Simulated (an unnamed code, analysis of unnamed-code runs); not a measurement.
## Reproducing a measured hyperfine coupling: Mn2+ on a Ca site in CaF2

Aim: the hyperfine coupling of the Mn2+ on a Ca site in CaF2, to be set beside the measurement. Set-up: HSE06 on PBE structures, 108-site cell, PBE lattice, 420 eV, k: the single point 1/4 1/4 1/4 then the zone centre alone. The model is a cell of 108 host atoms with 1 Ca taken out and 1 Mn put in. The isotropic coupling follows from the spin density at the nucleus, the nuclear g-factor and the total spin. Exact exchange opens the gap, stiffens bonds and lessens the self-interaction error, at many times the cost.

What was measured. 55Mn, isotropic, printed as —97.8 10^-4 cm^-1: -293.2 MHz, by EPR (“Electronic structure of transition-atom impurities in semiconductors: Substitutional 3d impurities in silicon”, 1983, A. Zunger and U. Lindefelt).

Calculated with the unnamed code; plane-wave PAW DFT, PBE; relaxation of all atoms of a defect supercell.

## Step 1: Set-up

The cell holds 108 atoms: 35 Ca, 72 F and 1 Mn. Cell: a = 11.689 Å, b = 11.689 Å, c = 15.586 Å, α = 60.0°, β = 60.0°, γ = 60.0°. It derives from CaF2 (space group Fm-3m). Nearest the centre at fractional (0.667, 0.333, 0.500): Mn91 at 0.00 Å, F78 at 2.39 Å, F80 at 2.39 Å, F42 at 2.39 Å, F89 at 2.39 Å, F45 at 2.39 Å, F92 at 2.39 Å, F56 at 2.39 Å.

The host's primitive cell comes from a first run (plane-wave PAW DFT, PBE; relaxation of the host's cell and atoms): vectors of 3.896, 3.896 and 3.896 Å. That is 13.94 Å³ an atom, 2.7 % over the diffraction cell's volume. The supercell is built on it.

## Step 2: Relaxation, charge 0

Every later number rests on the structure around the defect, so the atoms are relaxed at the host's lattice first.

Input file relax/input.yaml:

```yaml
relax:
  f_tol: 0.02
  max_steps: 80
  escape_saddle: false
crystal:
  lattice:
    - [0.0, 8.26565281, 8.26565281]
    - [8.26565281, 0.0, 8.26565281]
    - [11.02087041, 11.02087041, 0.0]
  atoms:
    - { symbol: Ca, position: [0.0, 0.0, 0.0] }
    - { symbol: F, position: [0.083333333, 0.083333333, 0.0625] }
[... 2 atom lines left out ...]
    - { symbol: F, position: [0.083333333, 0.083333333, 0.3125] }
[... 1 atom line left out ...]
    - { symbol: Ca, position: [0.0, 0.0, 0.5] }
    - { symbol: F, position: [0.083333333, 0.083333333, 0.5625] }
    - { symbol: F, position: [0.25, 0.25, 0.6875] }
[... 6 atom lines left out ...]
    - { symbol: Ca, position: [0.0, 0.333333333, 0.25] }
    - { symbol: F, position: [0.083333333, 0.416666667, 0.3125] }
    - { symbol: F, position: [0.25, 0.583333333, 0.4375] }
    - { symbol: Ca, position: [0.0, 0.333333333, 0.5] }
[... 1 atom line left out ...]
    - { symbol: F, position: [0.25, 0.583333333, 0.6875] }
[... 20 atom lines left out ...]
    - { symbol: F, position: [0.583333333, 0.25, 0.4375] }
[... 1 atom line left out ...]
    - { symbol: F, position: [0.416666667, 0.083333333, 0.5625] }
    - { symbol: F, position: [0.583333333, 0.25, 0.6875] }
[... 1 atom line left out ...]
    - { symbol: F, position: [0.416666667, 0.083333333, 0.8125] }
[... 3 atom lines left out ...]
    - { symbol: F, position: [0.583333333, 0.583333333, 0.1875] }
[... 1 atom line left out ...]
    - { symbol: F, position: [0.416666667, 0.416666667, 0.3125] }
    - { symbol: F, position: [0.583333333, 0.583333333, 0.4375] }
    - { symbol: Ca, position: [0.333333333, 0.333333333, 0.5] }
    - { symbol: F, position: [0.416666667, 0.416666667, 0.5625] }
    - { symbol: F, position: [0.583333333, 0.583333333, 0.6875] }
    - { symbol: Ca, position: [0.333333333, 0.333333333, 0.75] }
    - { symbol: F, position: [0.416666667, 0.416666667, 0.8125] }
[... 5 atom lines left out ...]
    - { symbol: F, position: [0.416666667, 0.75, 0.3125] }
[... 1 atom line left out ...]
    - { symbol: Ca, position: [0.333333333, 0.666666667, 0.5] }
    - { symbol: F, position: [0.416666667, 0.75, 0.5625] }
    - { symbol: F, position: [0.583333333, 0.916666667, 0.6875] }
[... 5 atom lines left out ...]
    - { symbol: F, position: [0.916666667, 0.25, 0.1875] }
[... 1 atom line left out ...]
    - { symbol: F, position: [0.75, 0.083333333, 0.3125] }
    - { symbol: F, position: [0.916666667, 0.25, 0.4375] }
    - { symbol: Ca, position: [0.666666667, 0.0, 0.5] }
    - { symbol: F, position: [0.75, 0.083333333, 0.5625] }
    - { symbol: F, position: [0.916666667, 0.25, 0.6875] }
    - { symbol: Ca, position: [0.666666667, 0.0, 0.75] }
    - { symbol: F, position: [0.75, 0.083333333, 0.8125] }
[... 3 atom lines left out ...]
    - { symbol: F, position: [0.916666667, 0.583333333, 0.1875] }
    - { symbol: Ca, position: [0.666666667, 0.333333333, 0.25] }
    - { symbol: F, position: [0.75, 0.416666667, 0.3125] }
    - { symbol: F, position: [0.916666667, 0.583333333, 0.4375] }
    - { symbol: Mn, position: [0.666666667, 0.333333333, 0.5], spin: 5.0 }
    - { symbol: F, position: [0.75, 0.416666667, 0.5625] }
[... 1 atom line left out ...]
    - { symbol: Ca, position: [0.666666667, 0.333333333, 0.75] }
[... 5 atom lines left out ...]
    - { symbol: Ca, position: [0.666666667, 0.666666667, 0.25] }
    - { symbol: F, position: [0.75, 0.75, 0.3125] }
    - { symbol: F, position: [0.916666667, 0.916666667, 0.4375] }
    - { symbol: Ca, position: [0.666666667, 0.666666667, 0.5] }
[... 1 atom line left out ...]
    - { symbol: F, position: [0.916666667, 0.916666667, 0.6875] }
[... 2 atom lines left out ...]
    - { symbol: F, position: [0.916666667, 0.916666667, 0.9375] }
basis:
  ecutwfc: 420
  xc_grid: 2
hamiltonian:
  xc: pbe
kpoints:
  mp_grid: { grid: [1, 1, 1], shift: [0.25, 0.25, 0.25] }
magnetization:
  spin_polarized: true
  initial_magnetization: 5
  spin_locking: { lock_magnetization: hard }
scf:
  occupations: { method: fermi_dirac, width: 0.01 }
  max_iter: 120
output:
  forces: true
checkpoint:
  write: "../relax.run"
  compress: false
  write_wavefunctions: true
  write_every: 100000
```

The run is started by

```bash
$ dft run input.yaml --threads 4 --pin off --max-ram 14131MiB --backend cpu --events-out ev --progress --plain --runs-dir out
```

Numbers of over 12 decimals in the logs are rounded to 6 here.

Log:

```text
[... repeated set-up lines and file paths are left out, and long positions are rounded to six places ...]
Engine: dft, aarch64-unknown-linux-gnu
Pseudopotentials: kind: paw
Pseudopotential: Ca, paw, valence charge 10, recommended cutoff 420 eV (normal), Ca.paw
Pseudopotential: F, paw, valence charge 7, recommended cutoff 420 eV (normal), F.paw
Pseudopotential: Mn, paw, valence charge 15, recommended cutoff 420 eV (normal), Mn.paw
Functional definition: PBE
  parameter kappa = 0.804
  parameter beta = 0.066725
  exchange = pbe_x(kappa = kappa, mu = beta*pi^2/3)
  correlation = pbe_c(beta = beta)
Crystal: 108 atoms, lattice volume = 1505.914 Å³
Basis set: ecut = 420 eV, 29551 PW (Γ), exchange–correlation on 160×160×216 points (8 copies of the dense FFT grid, shifted against one another)
Bands: 545, of which v1, the nominal top of the filled ones, is band 435 counted from 1 (434 counted from 0)
Symmetry: 4 space group operations
Space group: C2/m (ITA 12), of the structure as read, at distance tolerance 1.1e-4 Å
Magnetic group: BNS 12.58 (UNI 65), of the structure as read, at distance tolerance 1.1e-4 Å
k-points: 1
Non-local potential: Ca, projectors of the file, l = 0: 3, l = 1: 2, l = 2: 2
Non-local potential: F, projectors of the file, l = 0: 2, l = 1: 2, l = 2: 1
Non-local potential: Mn, projectors of the file, l = 0: 3, l = 1: 2, l = 2: 3, l = 3: 1
PAW form: soft (Blöchl's): semilocal exchange-correlation on the pseudo side does not see the compensation charge
PAW one-centre angular grid: Ca, 110 points (default); XC on 64 Gauss nodes
PAW one-centre angular grid: F, 110 points (default); XC on 64 Gauss nodes
PAW one-centre angular grid: Mn, 590 points (default); XC on 64 Gauss nodes
Initial density: superposition of atomic densities (chi_scale 0.1, normalization cell, long waves kept (reshape's long-wave potential 0.08 eV rms))
Starting moments: Σ|m| = 5 μB on 1 of 108 sites
Initial wavefunctions: pseudopotential atomic-orbital guess
Functional: x = pbe(κ = 0.804, μ = 0.219515), c = pbe(β = 0.066725)
SCF iter   1: F=—  HF=-126039.389059 eV  |F-HF|=—  |Δ(HF+E_count)|=         —  Δρ=1.39e-1 (↑8.11e-2 ↓1.39e-1)  dr2=6.93e2  dr2_m=2.80e1  M=5.000 μB ∫|m|=5.079 μB  β_m=0.30  ethr=3.10e-3  ⟨swp⟩=10.5  Hψ=6384  notcnv=0
preconditioner: auto → Kerker (q_TF=auto, 2.489 Å⁻¹)  [metal: Δε(μ)=0.009 eV  Ē_g=15.124 eV  σ=0.010 eV  W_gap=0.23  n_scr=404 (ndim 8)  ℏωp=26.9 eV  f_vac=0.000  D(μ)=52.72/eV (n_scr^D=418)]
spin=Collinear: Kerker preconditioning applied to the charge; magnetization (m = ρ↑ − ρ↓) channel mixes plain (no charge-response kernel on spin).
SCF iter   2: F=—  HF=-125943.223673 eV  |F-HF|=—  |Δ(HF+E_count)|=    9.62e1  Δρ=3.63e-2 (↑3.29e-2 ↓3.63e-2)  dr2=8.96e1  dr2_m=9.60e-1  M=5.000 μB ∫|m|=5.058 μB  β_m=0.31  ethr=3.10e-3  ⟨swp⟩=5.5  Hψ=2816  notcnv=0  defer=151
SCF iter   3: F=—  HF=-125921.937896 eV  |F-HF|=—  |Δ(HF+E_count)|=    2.13e1  Δρ=2.20e-2 (↑1.91e-2 ↓2.20e-2)  dr2=3.41e1  dr2_m=9.63e-1  M=5.000 μB ∫|m|=5.126 μB  β_m=0.51  ethr=3.10e-3  ⟨swp⟩=3.5  Hψ=2585  notcnv=0  defer=210
SCF iter   4: F=—  HF=-125910.569477 eV  |F-HF|=—  |Δ(HF+E_count)|=    1.14e1  Δρ=8.27e-3 (↑7.28e-3 ↓8.27e-3)  dr2=5.20e0  dr2_m=6.82e-2  M=5.000 μB ∫|m|=5.088 μB  β_m=0.58  ethr=3.10e-3  ⟨swp⟩=3.5  Hψ=1960  notcnv=0  defer=209
SCF iter   5: F=—  HF=-125909.654498 eV  |F-HF|=—  |Δ(HF+E_count)|=   9.15e-1  Δρ=3.13e-3 (↑3.13e-3 ↓3.06e-3)  dr2=5.79e-1  dr2_m=9.93e-4  M=5.000 μB ∫|m|=5.041 μB  β_m=0.77  ethr=5.99e-4  ⟨swp⟩=2.5  Hψ=2136  notcnv=0  defer=209
SCF iter   6: F=—  HF=-125909.904713 eV  |F-HF|=—  |Δ(HF+E_count)|=   2.50e-1  Δρ=1.34e-3 (↑1.33e-3 ↓1.34e-3)  dr2=7.90e-2  dr2_m=1.06e-3  M=5.000 μB ∫|m|=5.023 μB  β_m=0.73  ethr=6.67e-5  ⟨swp⟩=4.5  Hψ=1354  notcnv=0  defer=209
SCF iter   7: F=—  HF=-125909.942665 eV  |F-HF|=—  |Δ(HF+E_count)|=   3.80e-2  Δρ=5.50e-4 (↑5.13e-4 ↓5.50e-4)  dr2=1.46e-2  dr2_m=1.65e-4  M=5.000 μB ∫|m|=5.022 μB  β_m=0.79  ethr=9.09e-6  ⟨swp⟩=4.0  Hψ=1962  notcnv=0  defer=209
SCF iter   8: F=—  HF=-125909.964341 eV  |F-HF|=—  |Δ(HF+E_count)|=   2.17e-2  Δρ=1.59e-4 (↑1.59e-4 ↓1.58e-4)  dr2=1.60e-3  dr2_m=2.15e-5  M=5.000 μB ∫|m|=5.021 μB  β_m=0.86  ethr=1.68e-6  ⟨swp⟩=3.5  Hψ=1779  notcnv=0  defer=209
SCF iter   9: F=—  HF=-125909.970295 eV  |F-HF|=—  |Δ(HF+E_count)|=   5.95e-3  Δρ=3.36e-5 (↑3.36e-5 ↓3.15e-5)  dr2=5.14e-5  dr2_m=2.07e-7  M=5.000 μB ∫|m|=5.021 μB  β_m=0.93  ethr=1.84e-7  ⟨swp⟩=2.5  Hψ=1789  notcnv=0  defer=209
SCF iter  10: F=—  HF=-125909.970508 eV  |F-HF|=—  |Δ(HF+E_count)|=   2.13e-4  Δρ=3.07e-5 (↑3.07e-5 ↓3.07e-5)  dr2=3.18e-5  dr2_m=7.12e-9  M=5.000 μB ∫|m|=5.021 μB  β_m=0.74  ethr=1.15e-9  ⟨swp⟩=4.0  Hψ=3254  notcnv=0
SCF iter  11: F=-125909.970507 eV  HF=-125909.970506 eV  |F-HF|=6.28e-7  |Δ(HF+E_count)|=   1.86e-6  Δρ=4.27e-6 (↑4.27e-6 ↓3.66e-6)  dr2=5.70e-7  dr2_m=1.14e-8  M=5.000 μB ∫|m|=5.021 μB  ethr=1.15e-9  ⟨swp⟩=1.0  Hψ=2782  notcnv=0
SCF 1 converged in 11 iterations: F = -125909.970507 eV  dr2 = 5.70e-7
  greatest PAW one-centre occupation: 1.004 electrons in one spin orbital (limit 2), on the Mn atom at site 90 (counted from 0), in its partial waves of l = 1
relax step   1: F+E_penalty+E_count = -125909.97050651 eV  Δ(F+E_penalty+E_count) = +0.000e0 eV  max|allowed force component| = 2.265e-1 eV/Å  Δτ_max = 0.0000 Å  (11 SCF iters, dr2 threshold 1.00e-5 eV, accepted)
[... the SCF cycles and remarks between the steps are left out from here to the last step ...]
relax step   2: F+E_penalty+E_count = -125910.06884397 eV  Δ(F+E_penalty+E_count) = -9.834e-2 eV  max|allowed force component| = 4.991e-2 eV/Å  Δτ_max = 0.0702 Å  (6 SCF iters, dr2 threshold 3.21e-6 eV, accepted)
relax step   3: F+E_penalty+E_count = -125910.07559890 eV  Δ(F+E_penalty+E_count) = -6.755e-3 eV  max|allowed force component| = 2.422e-2 eV/Å  Δτ_max = 0.0092 Å  (7 SCF iters, accepted)
SCF iter   1: F=—  HF=-125910.075555 eV  |F-HF|=—  |Δ(HF+E_count)|=         —  Δρ=1.45e-4 (↑1.44e-4 ↓1.45e-4)  dr2=1.29e-3  dr2_m=2.43e-7  M=5.000 μB ∫|m|=5.021 μB  β_m=0.30  ethr=4.52e-7  ⟨swp⟩=6.0  Hψ=3344  notcnv=0  defer=209
SCF iter   2: F=—  HF=-125910.075304 eV  |F-HF|=—  |Δ(HF+E_count)|=   2.51e-4  Δρ=9.20e-5 (↑9.14e-5 ↓9.20e-5)  dr2=5.24e-4  dr2_m=8.19e-8  M=5.000 μB ∫|m|=5.021 μB  β_m=0.54  ethr=1.49e-7  ⟨swp⟩=1.0  Hψ=1254  notcnv=0  defer=209
SCF iter   3: F=—  HF=-125910.075129 eV  |F-HF|=—  |Δ(HF+E_count)|=   1.75e-4  Δρ=1.76e-5 (↑1.75e-5 ↓1.76e-5)  dr2=1.57e-5  dr2_m=1.91e-8  M=5.000 μB ∫|m|=5.021 μB  β_m=0.68  ethr=6.03e-8  ⟨swp⟩=2.0  Hψ=1341  notcnv=0  defer=209
SCF iter   4: F=—  HF=-125910.076716 eV  |F-HF|=—  |Δ(HF+E_count)|=   1.59e-3  Δρ=8.41e-6 (↑8.41e-6 ↓8.09e-6)  dr2=2.41e-6  dr2_m=1.42e-8  M=5.000 μB ∫|m|=5.021 μB  β_m=0.61  ethr=1.81e-9  ⟨swp⟩=2.0  Hψ=1749  notcnv=0  defer=209
SCF iter   5: F=—  HF=-125910.076716 eV  |F-HF|=—  |Δ(HF+E_count)|=   2.98e-7  Δρ=2.17e-6 (↑2.15e-6 ↓2.17e-6)  dr2=2.17e-7  dr2_m=3.26e-10  M=5.000 μB ∫|m|=5.021 μB  β_m=0.80  ethr=2.78e-10  ⟨swp⟩=2.0  Hψ=1750  notcnv=0  defer=209
SCF iter   6: F=-125910.076716 eV  HF=-125910.076716 eV  |F-HF|=1.02e-8  |Δ(HF+E_count)|=   1.67e-7  Δρ=7.28e-7 (↑7.28e-7 ↓6.59e-7)  dr2=2.07e-8  dr2_m=5.09e-10  M=5.000 μB ∫|m|=5.021 μB  ethr=1.15e-11  ⟨swp⟩=3.0  Hψ=2836  notcnv=0
SCF 4 converged in 6 iterations: F = -125910.076716 eV  dr2 = 2.07e-8
relax step   4: F+E_penalty+E_count = -125910.07671633 eV  Δ(F+E_penalty+E_count) = -1.117e-3 eV  max|allowed force component| = 6.136e-3 eV/Å  Δτ_max = 0.0027 Å  (6 SCF iters, accepted)
NSCF: frozen V_eff on 1 k-points
the band table was solved once a step of the walk had ended and its energy, with any forces and stress, was formed, with the checks that follow a solve (4069 applications of the Hamiltonian). They found nothing against the state; [...]
SCF converged after 6 iterations
Stability checked in part: among states of this total moment the steps that led to this state did not find it unstable. No probe was made; neither looks for a lower state of another moment (fixed_total_moment; see scf.lower_state_search)
Magnetization: 5.0000 μB (437.0000 up, 432.0000 down)
Absolute magnetization: 5.0205 μB (∫|ρ↑−ρ↓|, with the PAW one-centre terms)
Spin contamination: 0.0040 ħ² per cell (⟨S²⟩ above its minimum at these occupations)
Per-site moments (μB) at R_I (Å): [(1.8071106805603628e-7, 0.984179), (8.609158352434204e-7, 0.984757), (1.0343115465569273e-5, 0.984505), [... 105 left out ...]
Free energy (F): -125910.076716 eV
Harris-Foulkes:  -125910.076716 eV  (|F-HF|=1.02e-8)
Internal energy: -125910.076716 eV  (E = F + TS)
E sigma→0 (E₀):  -125910.076716 eV
Fermi energy:    7.136372 (↑ 7.733128, ↓ 5.996139) eV
--- Per-component energies (eV) ---
  E_band       = -7171.034693
  E_kinetic    = 24963.253917
  E_local      = -67234.722659  (includes V_loc(G=0)·N_el)
  E_nonlocal   = 7753.492710
  E_hartree    = 24129.953300
  E_xc         = -10726.404081
  E_vxc        = -13582.538927  (∫ρ·V_xc dr)
  E_paw        = -45791.568900  (= ΣΔE_a)
  E_vpaw       = -7330.580929  (= ΣTr[D̂ρ^β])
  E_aug_tail   = 0.147163  (compensation charges beyond the density's cutoff)
  E_ewald      = -59004.228167
  E_smearing   = -0.000000  (= −TS)
  E_closure    = -0.000000  (closes the sum)
  Σ components = -125910.076716   (vs F -125910.076716, Δ=0.00e0)
--- Forces (eV/Å), atoms counted from 1 ---
  atom   1  Ca     0.00405708    -0.00405708    -0.00000000
  atom   2  F      0.00129892     0.00326417    -0.00449325
  [... 4 atoms left out ...]
  atom   7  Ca     0.00161343    -0.00161343    -0.00000000
  [... 34 atoms left out ...]
  atom  42  F      0.00266282     0.00266282     0.00355221
  [... 2 atoms left out ...]
  atom  45  F     -0.00266492    -0.00266492     0.00223224
  [... 8 atoms left out ...]
  atom  54  F     -0.00300933     0.00287043    -0.00284178
  [... 1 atom left out ...]
  atom  56  F     -0.00287043     0.00300933     0.00284178
  [... 21 atoms left out ...]
  atom  78  F      0.00287043    -0.00300933    -0.00284178
  [... 1 atom left out ...]
  atom  80  F      0.00300933    -0.00287043     0.00284178
  [... 8 atoms left out ...]
  atom  89  F      0.00266492     0.00266492    -0.00223224
  [... 1 atom left out ...]
  atom  91  Mn     0.00000000     0.00000000     0.00000000
  atom  92  F     -0.00266282    -0.00266282    -0.00355221
  [... 16 atoms left out ...]
  max |Σ_I F_I| component: 2.17e-18 eV/Å
--- Band table (eV) ---
  k-point 0 ↑: bands = ["-74.6685", "-43.4241", "-43.4240", "-43.4240", [... 537 left out ...] "13.0019", "13.0046", "13.0353", "13.0561"]
  k-point 0 ↓: bands = ["-69.5550", "-38.4064", "-38.4064", "-38.4064", [... 537 left out ...] "13.0058", "13.0105", "13.0483", "13.0599"]
--- Relaxed structure (4 steps of the walk, 4 accepted, 0 SCFs on fresh bases) ---
  F+E_penalty+E_count = -125910.07671633 eV   max|allowed force component| = 6.136e-3 eV/Å
  atoms:
    - { symbol: Ca, position: [-6.058507196258488e-5, 6.0585071962594924e-5, 0] }
    - { symbol: F, position: [0.083129, 0.083385, 0.062836] }
    [... 4 atoms left out ...]
    - { symbol: Ca, position: [-0.001538, 0.001538, 0.5] }
    [... 34 atoms left out ...]
    - { symbol: F, position: [0.585464, 0.252131, 0.439177] }
    [... 2 atoms left out ...]
    - { symbol: F, position: [0.585558, 0.252225, 0.682488] }
    [... 8 atoms left out ...]
    - { symbol: F, position: [0.585475, 0.576827, 0.439177] }
    [... 1 atom left out ...]
    - { symbol: F, position: [0.423173, 0.414525, 0.560823] }
    [... 21 atoms left out ...]
    - { symbol: F, position: [0.910160, 0.252141, 0.439177] }
    [... 1 atom left out ...]
    - { symbol: F, position: [0.747859, 0.089840, 0.560823] }
    [... 8 atoms left out ...]
    - { symbol: F, position: [0.747775, 0.414442, 0.317512] }
    [... 1 atom left out ...]
    - { symbol: Mn, position: [0.666667, 0.333333, 0.500000] }
    - { symbol: F, position: [0.747869, 0.414536, 0.560823] }
    [... 16 atoms left out ...]
```

The job ended after 3.8 min (4 threads of Arm Neoverse V2, shared host; peak memory 6.8 GiB; 15 min of CPU time).

(Continued in part 2 of 2.)

[Logs are printed without paths, hosts, clocks, repeated set-up lines and the standing remarks that a program may print on its own settings, such as how far it seeks lower states.]

[Hosts, paths, dates, database ids (printed as entryN), source tags and the programs' standing remarks are cut or masked in the printed files.]

[For some hosts the program warned that the k-mesh of the response run may be too coarse for force constants and the static dielectric constant; such warnings are not shown here.]
